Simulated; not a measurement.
## ZnCrF6: which magnetic order is lowest

A self-consistent run ends on one state, which hangs on the start. Several orders of ZnCrF6 are therefore started and their energies compared.

Program: an electronic-structure code. Level of theory: PBEsol with U = 3.5 eV on Cr d; plane-wave spin-polarised DFT, collinear, default PAW files, self-consistent single point. Results are calculated unless marked as measured.

### Step 1. Starting point

The structure is trigonal, space group R-3 (No. 148). Conventional cell: a = 4.928 Å, b = 4.928 Å, c = 13.377 Å, α = 90.00°, β = 90.00°, γ = 120.00°. Nearest to Zn lie 6 F at 2.02 Å. Cr has 6 F at 1.83 Å nearest. Nearest to F lie 1 Cr at 1.83 Å and 1 Zn at 2.02 Å. Farther neighbours and most contacts between anions are not listed.

### Step 2. Start 1: ferro +

A self-consistent run from these starting moments shows which magnetic state they lead to.

All moments start parallel, the simplest order.

Contents of input.yaml:

```yaml
crystal:
  lattice:
    - [2.4637527844, 1.4224483333, 4.4591362984]
    - [-2.4637527844, 1.4224483333, 4.4591362984]
    - [0.0, -2.8448966666, 4.4591362984]
  atoms:
    - { symbol: Zn, position: [0.0, 0.0, 0.0] }
    - { symbol: Cr, position: [0.5, 0.5, 0.5], spin: 3.0 }
    - { symbol: F, position: [0.87047009, 0.26654589, 0.6016679] }
    - { symbol: F, position: [0.6016679, 0.87047009, 0.26654589] }
    - { symbol: F, position: [0.26654589, 0.6016679, 0.87047009] }
    - { symbol: F, position: [0.73345411, 0.3983321, 0.12952991] }
    - { symbol: F, position: [0.3983321, 0.12952991, 0.73345411] }
    - { symbol: F, position: [0.12952991, 0.73345411, 0.3983321] }
magnetization:
  spin_polarized: true
kpoints:
  mp_grid: { grid: [8, 8, 8] }
hamiltonian:
  xc: pbesol
  hubbard:
    sites: [{ species: Cr, l: d, u_eff: 3.5 }]
    projectors: ortho-atomic
scf:
  occupations: { method: fermi_dirac, width: 0.1 }
checkpoint:
  write: ground.run
  compress: false
  write_wavefunctions: false
  write_every: 100000
output:
  write_density: true
  write_potential: true
  elf: true
  volumetric_format: npy
```

The run is started by

```sh
$ dft run input.yaml --threads 4 --pin off --max-ram 8192MiB --backend cpu --events-out ev --progress --plain --runs-dir out
```

Numbers of over 12 decimals in the logs are rounded to 6 here.

Log:

```text
Engine: dft, x86_64-unknown-linux-gnu
Pseudopotentials: kind: paw
Pseudopotential: Zn, paw, valence charge 12, recommended cutoff 420 eV (normal), Zn.paw
Pseudopotential: Cr, paw, valence charge 14, recommended cutoff 420 eV (normal), Cr.paw
Pseudopotential: F, paw, valence charge 7, recommended cutoff 420 eV (normal), F.paw
Functional definition: PBEsol
  exchange = pbesol_x
  correlation = pbesol_c
Crystal: 8 atoms, lattice volume = 93.764 Å³
Basis set: ecut = 420 eV, 1839 PW (Γ)
Bands: 44, of which v1, the nominal top of the filled ones, is band 34 counted from 1 (33 counted from 0)
Symmetry: 6 space group operations
Space group: R-3 (ITA 148), of the structure as read, at distance tolerance 4.5e-5 Å
Magnetic group: BNS 148.17 (UNI 1247), of the structure as read, at distance tolerance 4.5e-5 Å
k-points: 90 of 512
Non-local potential: Zn, projectors of the file, l = 0: 2, l = 1: 2, l = 2: 3, l = 3: 1
Non-local potential: Cr, projectors of the file, l = 0: 3, l = 1: 2, l = 2: 3, l = 3: 1
Non-local potential: F, projectors of the file, l = 0: 2, l = 1: 2, l = 2: 1
PAW form: soft (Blöchl's): semilocal exchange-correlation on the pseudo side does not see the compensation charge
PAW frozen core: Zn, regenerated for the run's functional, and the local potential with it (the file was generated under x = pbe(κ = 0.804, μ = 0.219515), c = pbe(β = 0.066725))
PAW frozen core: Cr, regenerated for the run's functional, and the local potential with it (the file was generated under x = pbe(κ = 0.804, μ = 0.219515), c = pbe(β = 0.066725))
PAW frozen core: F, regenerated for the run's functional, and the local potential with it (the file was generated under x = pbe(κ = 0.804, μ = 0.219515), c = pbe(β = 0.066725))
PAW one-centre angular grid: Zn, 590 points (default); XC on 64 Gauss nodes
PAW one-centre angular grid: Cr, 590 points (default); XC on 64 Gauss nodes
PAW one-centre angular grid: F, 110 points (default); XC on 64 Gauss nodes
Initial density: superposition of atomic densities (chi_scale 0.1, normalization cell, long waves kept (reshape's long-wave potential 0.03 eV rms))
Starting moments: Σ|m| = 3 μB on 1 of 8 sites
Initial wavefunctions: pseudopotential atomic-orbital guess
Functional: x = pbesol(κ = 0.804, μ = 0.123457), c = pbesol(β = 0.046)
SCF iter   1: F=—  HF=-11435.933452 eV  |F-HF|=—  |Δ(HF+E_count)|=         —  Δρ=9.48e-2 (↑9.48e-2 ↓8.82e-2)  dr2=2.55e1  dr2_m=3.24e-1  M=2.057 μB ∫|m|=3.397 μB  β_m=0.30  ethr=3.10e-3  ⟨swp⟩=5.6  Hψ=30409  notcnv=0  defer=113
preconditioner: auto → Kerker (q_TF=auto, 2.586 Å⁻¹)  [metal: Δε(μ)=0.002 eV  Ē_g=15.471 eV  σ=0.100 eV  W_gap=0.00  n_scr=26 (ndim 8)  ℏωp=29.7 eV  f_vac=0.092  D(μ)=4.48/eV (n_scr^D=46)]
spin=Collinear: Kerker preconditioning applied to the charge; magnetization (m = ρ↑ − ρ↓) channel mixes plain (no charge-response kernel on spin).
SCF iter   2: F=—  HF=-11432.288902 eV  |F-HF|=—  |Δ(HF+E_count)|=    3.64e0  Δρ=4.94e-2 (↑4.94e-2 ↓3.54e-2)  dr2=3.12e0  dr2_m=5.39e-1  M=2.000 μB ∫|m|=2.764 μB  β_m=0.30  ethr=3.10e-3  ⟨swp⟩=3.0  Hψ=17868  notcnv=0  defer=383
SCF iter   3: F=—  HF=-11432.181232 eV  |F-HF|=—  |Δ(HF+E_count)|=   1.08e-1  Δρ=3.24e-2 (↑3.24e-2 ↓2.47e-2)  dr2=1.54e0  dr2_m=2.61e-1  M=2.000 μB ∫|m|=2.761 μB  β_m=0.30  ethr=3.10e-3  ⟨swp⟩=2.0  Hψ=12744  notcnv=0  defer=383
SCF iter   4: F=—  HF=-11431.911140 eV  |F-HF|=—  |Δ(HF+E_count)|=   2.70e-1  Δρ=1.45e-2 (↑9.41e-3 ↓1.45e-2)  dr2=1.86e-1  dr2_m=8.78e-2  M=2.000 μB ∫|m|=2.807 μB  β_m=1.00  ethr=2.26e-3  ⟨swp⟩=2.9  Hψ=16446  notcnv=0  defer=602
SCF iter   5: F=—  HF=-11432.006637 eV  |F-HF|=—  |Δ(HF+E_count)|=   9.55e-2  Δρ=1.10e-2 (↑1.10e-2 ↓3.91e-3)  dr2=2.07e-1  dr2_m=1.67e-2  M=2.000 μB ∫|m|=2.672 μB  β_m=0.30  ethr=2.74e-4  ⟨swp⟩=2.0  Hψ=16490  notcnv=0  defer=701
SCF iter   6: F=—  HF=-11432.087114 eV  |F-HF|=—  |Δ(HF+E_count)|=   8.05e-2  Δρ=8.71e-3 (↑8.71e-3 ↓3.85e-3)  dr2=7.75e-2  dr2_m=1.41e-2  M=2.000 μB ∫|m|=2.656 μB  β_m=0.30  ethr=2.74e-4  ⟨swp⟩=2.0  Hψ=12644  notcnv=0  defer=708
Mixer restart at iter 6: flushing history
spin-set hold released at iteration 6 (site moments contracting): the magnetisation degrees of freedom join the quasi-Newton model from the next iteration; the mixer history was flushed
SCF iter   7: F=—  HF=-11432.110721 eV  |F-HF|=—  |Δ(HF+E_count)|=   2.36e-2  Δρ=7.81e-3 (↑7.81e-3 ↓4.14e-3)  dr2=4.12e-2  dr2_m=1.42e-2  M=2.000 μB ∫|m|=2.642 μB  β_m=0.65  ethr=1.14e-4  ⟨swp⟩=2.1  Hψ=12724  notcnv=0  defer=719
SCF iter   8: F=—  HF=-11432.223196 eV  |F-HF|=—  |Δ(HF+E_count)|=   1.12e-1  Δρ=1.04e-2 (↑1.04e-2 ↓1.21e-3)  dr2=6.94e-2  dr2_m=2.66e-2  M=2.000 μB ∫|m|=2.501 μB  β_m=0.82  ethr=6.05e-5  ⟨swp⟩=2.0  Hψ=14128  notcnv=0  defer=721
SCF iter   9: F=—  HF=-11432.292258 eV  |F-HF|=—  |Δ(HF+E_count)|=   6.91e-2  Δρ=4.90e-3 (↑4.90e-3 ↓2.94e-3)  dr2=1.25e-2  dr2_m=1.04e-2  M=2.000 μB ∫|m|=2.370 μB  β_m=0.91  ethr=6.05e-5  ⟨swp⟩=2.0  Hψ=14384  notcnv=0  defer=723
[...]
SCF 1 converged in 18 iterations: F = -11432.306780 eV  dr2 = 1.11e-8
  greatest PAW one-centre occupation: 1.000 electrons in one spin orbital (limit 2), on the Cr atom at site 1 (counted from 0), in its partial waves of l = 0
Initial density: read from a saved state, or passed on in memory by an earlier SCF of this step, an earlier step, the calling program or the single point that the run made first
Starting moments: Σ|m| = 3 μB on 1 of 8 sites; this step starts from the density that it was given
[...]
preconditioner: auto → Resta (q_TF=auto, 2.586 Å⁻¹)  ε∞=4.8  [insulator: Δε(μ)=1.830 eV  Ē_g=15.179 eV  σ=0.100 eV  W_gap=1.00  n_scr=26 (ndim 8)  ℏωp=29.7 eV  f_vac=0.153  D(μ)=0.00/eV (n_scr^D=0)  ε∞_Penn≈4.8]
spin=Collinear: Resta preconditioning applied to the charge; magnetization (m = ρ↑ − ρ↓) channel mixes plain (no charge-response kernel on spin).
SCF iter   2: F=—  HF=-11432.307058 eV  |F-HF|=—  |Δ(HF+E_count)|=         —  Δρ=1.02e-3 (↑6.25e-4 ↓1.02e-3)  dr2=2.57e-3  dr2_m=5.74e-5  M=2.000 μB ∫|m|=2.239 μB  ethr=1.47e-6  ⟨swp⟩=1.0  Hψ=25468  notcnv=0
SCF iter   3: F=—  HF=-11432.306771 eV  |F-HF|=—  |Δ(HF+E_count)|=   2.87e-4  Δρ=2.25e-4 (↑1.91e-4 ↓2.25e-4)  dr2=5.33e-5  dr2_m=2.21e-5  M=2.000 μB ∫|m|=2.248 μB  ethr=1.47e-6  ⟨swp⟩=1.0  Hψ=19565  notcnv=0
SCF iter   4: F=—  HF=-11432.306780 eV  |F-HF|=—  |Δ(HF+E_count)|=   8.56e-6  Δρ=1.24e-5 (↑9.14e-6 ↓1.24e-5)  dr2=1.95e-7  dr2_m=5.59e-8  M=2.000 μB ∫|m|=2.253 μB  ethr=7.84e-8  ⟨swp⟩=1.0  Hψ=16560  notcnv=0
SCF iter   5: F=-11432.306780 eV  HF=-11432.306780 eV  |F-HF|=2.91e-10  |Δ(HF+E_count)|=   9.14e-9  Δρ=1.01e-6 (↑7.05e-7 ↓1.01e-6)  dr2=5.80e-10  dr2_m=4.27e-10  M=2.000 μB ∫|m|=2.253 μB  ethr=1.47e-10  ⟨swp⟩=1.0  Hψ=17348  notcnv=0
SCF iter   6: F=-11432.306780 eV  HF=-11432.306780 eV  |F-HF|=3.11e-10  |Δ(HF+E_count)|=  7.46e-11  Δρ=1.05e-6 (↑7.05e-7 ↓1.05e-6)  dr2=6.14e-10  dr2_m=4.56e-10  M=2.000 μB ∫|m|=2.253 μB  ethr=1.00e-12  ⟨swp⟩=1.0  Hψ=26898  notcnv=0
SCF 2 converged in 6 iterations: F = -11432.306780 eV  dr2 = 6.14e-10
an SCF from another whole filling of 1 corrected shell (2 electrons), with the run's symmetry operations kept, reached no lower state that the run goes on to. This is no proof of a minimum. Whole fillings of corrected shells: 1 of 1 tried, 0 with no close
Symmetry: 2 space group operations
k-points: 260 of 512
Initial wavefunctions: those read from a saved state, or passed on in memory by an earlier step or the calling program
iter 1 solved again at ethr=1.64e-11 eV; its pass at ethr=1.47e-6 eV (dr2=1.11e-8 eV) is discarded
SCF iter   1: F=—  HF=-11432.306780 eV  |F-HF|=—  |Δ(HF+E_count)|=         —  Δρ=1.58e-6 (↑1.58e-6 ↓1.55e-6)  dr2=1.12e-8  dr2_m=1.30e-10  M=2.000 μB ∫|m|=2.253 μB  ethr=1.64e-11  ⟨swp⟩=1.0  Hψ=97976  notcnv=0
preconditioner: auto → Resta (q_TF=auto, 2.586 Å⁻¹)  ε∞=4.8  [insulator: Δε(μ)=1.062 eV  Ē_g=15.147 eV  σ=0.100 eV  W_gap=0.99  n_scr=26 (ndim 8)  ℏωp=29.7 eV  f_vac=0.153  D(μ)=0.04/eV (n_scr^D=0)  ε∞_Penn≈4.8]
spin=Collinear: Resta preconditioning applied to the charge; magnetization (m = ρ↑ − ρ↓) channel mixes plain (no charge-response kernel on spin).
SCF iter   2: F=—  HF=-11432.306784 eV  |F-HF|=—  |Δ(HF+E_count)|=   3.80e-6  Δρ=8.73e-5 (↑8.73e-5 ↓6.45e-5)  dr2=2.47e-5  dr2_m=1.98e-7  M=2.000 μB ∫|m|=2.253 μB  ethr=1.47e-6  ⟨swp⟩=1.0  Hψ=64223  notcnv=0
SCF iter   3: F=—  HF=-11432.306780 eV  |F-HF|=—  |Δ(HF+E_count)|=   3.78e-6  Δρ=8.05e-6 (↑8.05e-6 ↓6.62e-6)  dr2=2.15e-7  dr2_m=1.51e-9  M=2.000 μB ∫|m|=2.253 μB  ethr=4.28e-8  ⟨swp⟩=1.0  Hψ=47840  notcnv=0
SCF iter   4: F=-11432.306780 eV  HF=-11432.306780 eV  |F-HF|=3.03e-9  |Δ(HF+E_count)|=   2.27e-8  Δρ=1.02e-6 (↑1.02e-6 ↓8.89e-7)  dr2=3.34e-9  dr2_m=1.77e-11  M=2.000 μB ∫|m|=2.253 μB  ethr=1.47e-10  ⟨swp⟩=1.0  Hψ=47840  notcnv=0
an SCF along what the orbitals of the run's state read of its open shells (or to have them read: on a GPU, or by another smearing), with 4 of the crystal's symmetry operations given up (260 k-points in place of 90), reached no lower state that the run goes on to. This is no proof of a minimum
SCF converged after 18 iterations
Magnetization: 2.0000 μB (35.0000 up, 33.0000 down)
Absolute magnetization: 2.2644 μB (∫|ρ↑−ρ↓|, with the PAW one-centre terms)
Spin contamination: 0.0343 ħ² per cell (⟨S²⟩ above its minimum at these occupations)
Per-site moments (μB) at R_I (Å): [(-0.00251878, 0.832589), (1.659599, 0.755629), (-0.00696475, 0.755629), (-0.00696475, 0.755629), (-0.00696475, 0.755629), (-0.00696475, 0.755629), (-0.00696475, 0.755629), (-0.00696475, 0.755629)]
Free energy (F): -11432.306780 eV
Harris-Foulkes:  -11432.306780 eV  (|F-HF|=3.77e-9)
Internal energy: -11432.303867 eV  (E = F + TS)
E sigma→0 (E₀):  -11432.305323 eV
Entropy (-TS):   -0.002913 eV (-0.364 meV/atom)
Fermi energy:    3.502594 eV
--- Per-component energies (eV) ---
  E_band       = -600.965769
  E_kinetic    = 1699.418165
  E_local      = -7508.789131  (includes V_loc(G=0)·N_el)
  E_nonlocal   = 1144.978307
  E_hartree    = 2965.397592
  E_xc         = -739.387907
  E_vxc        = -829.920130  (∫ρ·V_xc dr)
  E_hubbard    = 2.656714  (on-site DFT+U / exact-exchange correction)
  E_vhub       = -1.634959  (the Hubbard potential's part of the band-sum identity)
  E_paw        = -4124.236740  (= ΣΔE_a)
  E_vpaw       = -1035.826635  (= ΣTr[D̂ρ^β])
  E_aug_tail   = 0.012260  (compensation charges beyond the density's cutoff)
  E_ewald      = -4873.565136
  E_core_change = 1.212010  (= ΣΔE_core)
  E_smearing   = -0.002913  (= −TS)
  E_closure    = -0.000000  (closes the sum)
  Σ components = -11432.306780   (vs F -11432.306780, Δ=0.00e0)
--- Band table (eV; the first three rows and the last of 180) ---
  k-point 0 ↑: bands = [... 30 lower, 1.4494, 1.7081, 1.7081, 2.9050, 2.9050, 4.0041, 6.9317, 6.9317, ... 6 higher]
  k-point 1 ↑: bands = [... 30 lower, 1.4557, 1.7428, 1.8127, 2.8672, 2.8889, 4.0205, 6.8828, 6.8993, ... 6 higher]
  k-point 2 ↑: bands = [... 30 lower, 1.4787, 1.8188, 1.9509, 2.7503, 2.8476, 4.0567, 6.7565, 6.8247, ... 6 higher]
  k-point 89 ↓: bands = [... 30 lower, 1.4741, 2.1015, 2.1015, 5.6434, 6.9275, 6.9275, 7.8763, 7.8763, ... 6 higher]
Occupation matrices written to <dir>
```

Wall time 2.7 min (4 threads of Intel Xeon Platinum 8559C (Emerald Rapids), shared host); peak memory 5.1 GiB.

Site moment by atom:

```
atom  site moment (μB)
 Zn1              0.00
 Cr2              1.66
  F3             -0.01
  F4             -0.01
  F5             -0.01
  F6             -0.01
  F7             -0.01
  F8             -0.01
```

The run ends ferromagnetic, with moments up to 1.66 μB.

Spin density in the ac plane of the conventional cell at fractional y = 0.000, with atoms of Zn and Cr and F within 0.2 Å of it.

Values in e/Å³, 24 rows by 14 columns, each cell a mean:
```
 0.0  0.0  0.0  0.0  0.0  0.0  0.0  0.0  0.0  0.0  0.0  0.0  0.0  0.0
 0.0  0.0  0.0  0.0  0.0  0.0  0.0  0.0  0.0  0.0  0.0  0.0  0.0  0.0
 0.0  0.0  0.0  0.0  0.0  0.0  0.0  0.0  0.0  0.0  0.0  0.0  0.0  0.0
 0.0  0.0  0.0  0.0  0.0  0.0  0.0  0.0  0.0  0.0  0.0  0.0  0.0  0.0
 0.0  0.0  0.0  0.0  0.0  0.0  0.0  0.0  0.0  0.0  0.0  0.0  0.0  0.0
 0.0  0.0  0.0  0.0  0.0  0.0  0.0  0.0  0.0  0.0  0.0  0.0  0.0  0.0
 0.0  0.0  0.0  0.0  0.0  0.0  0.0  0.0  0.0  0.0  0.0  0.0  0.0  0.0
 0.0  0.0  0.0  0.0  0.0  0.0  0.0  0.0  0.0  0.0  0.0  0.0  0.0  0.0
 0.0  0.0  0.0  0.0  0.0  0.0  0.0  0.0  0.0  0.0  0.0  0.0  0.0  0.0
 0.0  0.0  0.0  0.0  0.0  0.0  0.0  0.0  0.0  0.0  0.0  0.0  0.0  0.0
 0.1  0.2  0.1  0.0  0.0  0.0  0.0  0.0  0.0  0.0 -0.1  0.0  0.0  0.1
 2.2  1.3  0.3  0.1  0.0  0.0  0.0  0.0  0.0  0.0  0.0  0.1  0.4  1.6
 1.3  0.5  0.1  0.0  0.0  0.0  0.0  0.0  0.0  0.0  0.0  0.1  0.7  1.3
 0.0  0.0  0.0 -0.1  0.0  0.0  0.0  0.0  0.0  0.0  0.0  0.0  0.1  0.1
 0.0  0.0  0.0  0.0  0.0  0.0  0.0  0.0  0.0  0.0  0.0  0.0  0.0  0.0
 0.0  0.0  0.0  0.0  0.0  0.0  0.0  0.0  0.0  0.0  0.0  0.0  0.0  0.0
 0.0  0.0  0.0  0.0  0.0  0.0  0.0  0.0  0.0  0.0  0.0  0.0  0.0  0.0
 0.0  0.0  0.0  0.0  0.0  0.0  0.0  0.0  0.0  0.0  0.0  0.0  0.0  0.0
 0.0  0.0  0.0  0.0  0.0  0.0  0.0  0.0  0.0  0.0  0.0  0.0  0.0  0.0
 0.0  0.0  0.0  0.0  0.0  0.0  0.0  0.0  0.0  0.0  0.0  0.0  0.0  0.0
 0.0  0.0  0.0  0.0  0.0  0.0  0.0  0.0  0.0  0.0  0.0  0.0  0.0  0.0
 0.0  0.0  0.0  0.0  0.0  0.0  0.0  0.0  0.0  0.0  0.0  0.0  0.0  0.0
 0.0  0.0  0.0  0.0  0.0  0.0  0.0  0.0  0.0  0.0  0.0  0.0  0.0  0.0
 0.0  0.0  0.0  0.0  0.0  0.0  0.0  0.0  0.0  0.0  0.0  0.0  0.0  0.0
```
Columns run along a (4.9 Å), rows up along c (13.4 Å), edges of the conventional cell, whose origin can differ from the input's. Atoms in or near the plane, at fractional coordinates: Zn at (0.00, 0.00), Cr at (0.00, 0.50), F at (0.31, 0.09), F at (0.31, 0.42), F at (0.38, 0.75), F at (0.62, 0.25), F at (0.69, 0.58), F at (0.69, 0.91).

Valence density in the ac plane of the conventional cell at fractional y = 0.000, with atoms of Zn and Cr and F within 0.2 Å of it. It is the smooth field of the valence electrons, not physical close to the nuclei.

Ten steps, logarithmic in the rise over the least value, from '0' (0 e/Å³) to '9' (24 e/Å³), each cell a mean:
```
85200001232237
21000003676312
00000002576310
00000001121100
00013431000000
00147863100000
00135652000000
00001110000000
00000000122100
00000001577520
43100001477534
97310000122258
86334310000157
22468630000112
01356520000000
00011100000000
00000001332000
00000014775200
00000014775200
00000001221000
00123321000000
00257741000000
32246631000013
96211100000148
```
Columns run along a (4.9 Å), rows up along c (13.4 Å), edges of the conventional cell, whose origin can differ from the input's. Atoms in or near the plane, at fractional coordinates: Zn at (0.00, 0.00), Cr at (0.00, 0.50), F at (0.31, 0.09), F at (0.31, 0.42), F at (0.38, 0.75), F at (0.62, 0.25), F at (0.69, 0.58), F at (0.69, 0.91).

ELF in the ac plane of the conventional cell at fractional y = 0.000, with atoms of Zn and Cr and F within 0.2 Å of it. It is the smooth field of the valence electrons, not physical close to the nuclei.

Values, 24 rows by 14 columns, each cell a mean:
```
0.02 0.06 0.11 0.06 0.04 0.02 0.06 0.31 0.56 0.60 0.46 0.20 0.10 0.03
0.10 0.09 0.07 0.05 0.02 0.02 0.23 0.70 0.80 0.72 0.75 0.59 0.19 0.09
0.03 0.03 0.03 0.03 0.02 0.03 0.18 0.61 0.77 0.74 0.78 0.70 0.28 0.05
0.01 0.01 0.02 0.06 0.12 0.15 0.10 0.17 0.39 0.54 0.50 0.31 0.09 0.01
0.00 0.03 0.20 0.49 0.66 0.68 0.58 0.30 0.09 0.06 0.05 0.02 0.01 0.00
0.00 0.10 0.51 0.79 0.76 0.64 0.76 0.66 0.23 0.03 0.01 0.01 0.01 0.00
0.00 0.07 0.40 0.71 0.77 0.73 0.75 0.56 0.17 0.02 0.01 0.01 0.01 0.00
0.00 0.01 0.07 0.22 0.38 0.42 0.32 0.14 0.06 0.08 0.09 0.06 0.02 0.00
0.02 0.02 0.02 0.02 0.03 0.04 0.04 0.13 0.39 0.58 0.62 0.50 0.23 0.04
0.04 0.05 0.05 0.04 0.02 0.01 0.09 0.49 0.76 0.71 0.71 0.77 0.48 0.10
0.31 0.25 0.13 0.06 0.03 0.01 0.08 0.52 0.78 0.74 0.70 0.65 0.31 0.27
0.88 0.74 0.30 0.10 0.13 0.11 0.04 0.14 0.41 0.54 0.46 0.24 0.43 0.82
0.77 0.52 0.27 0.52 0.68 0.66 0.43 0.09 0.03 0.05 0.06 0.14 0.49 0.74
0.15 0.21 0.61 0.72 0.64 0.78 0.73 0.29 0.02 0.02 0.04 0.07 0.11 0.15
0.04 0.23 0.65 0.77 0.74 0.76 0.58 0.17 0.02 0.02 0.03 0.04 0.04 0.04
0.01 0.06 0.24 0.41 0.44 0.32 0.13 0.06 0.08 0.08 0.04 0.02 0.01 0.01
0.00 0.01 0.01 0.03 0.03 0.04 0.14 0.39 0.57 0.59 0.49 0.25 0.06 0.01
0.00 0.01 0.01 0.01 0.01 0.08 0.45 0.76 0.71 0.69 0.80 0.65 0.24 0.02
0.00 0.01 0.01 0.01 0.01 0.07 0.40 0.73 0.73 0.73 0.79 0.63 0.22 0.02
0.00 0.01 0.03 0.09 0.14 0.12 0.11 0.30 0.50 0.54 0.42 0.20 0.04 0.01
0.01 0.06 0.32 0.59 0.69 0.64 0.43 0.14 0.07 0.06 0.04 0.02 0.01 0.01
0.05 0.13 0.54 0.79 0.72 0.75 0.78 0.45 0.07 0.02 0.03 0.04 0.04 0.05
0.09 0.11 0.29 0.65 0.74 0.78 0.75 0.40 0.05 0.02 0.04 0.07 0.10 0.09
0.01 0.04 0.12 0.20 0.37 0.41 0.27 0.07 0.05 0.07 0.06 0.10 0.08 0.02
```
Columns run along a (4.9 Å), rows up along c (13.4 Å), edges of the conventional cell, whose origin can differ from the input's. Atoms in or near the plane, at fractional coordinates: Zn at (0.00, 0.00), Cr at (0.00, 0.50), F at (0.31, 0.09), F at (0.31, 0.42), F at (0.38, 0.75), F at (0.62, 0.25), F at (0.69, 0.58), F at (0.69, 0.91).

(Continued in part 2 of 2.)

[Logs and program files are shortened in this print: banners, set-up blocks, solver, clock and traceback lines can be left out without a mark of their own.]

[Logs are printed without paths, hosts, clocks, repeated set-up lines and the standing remarks that a program may print on its own settings, such as how far it seeks lower states.]

[Hosts, paths, dates, database ids (printed as entryN), source tags and the programs' standing remarks are cut or masked in the printed files.]

[Where a cell is said to come from a database of computed structures, the database is the Materials Project.]
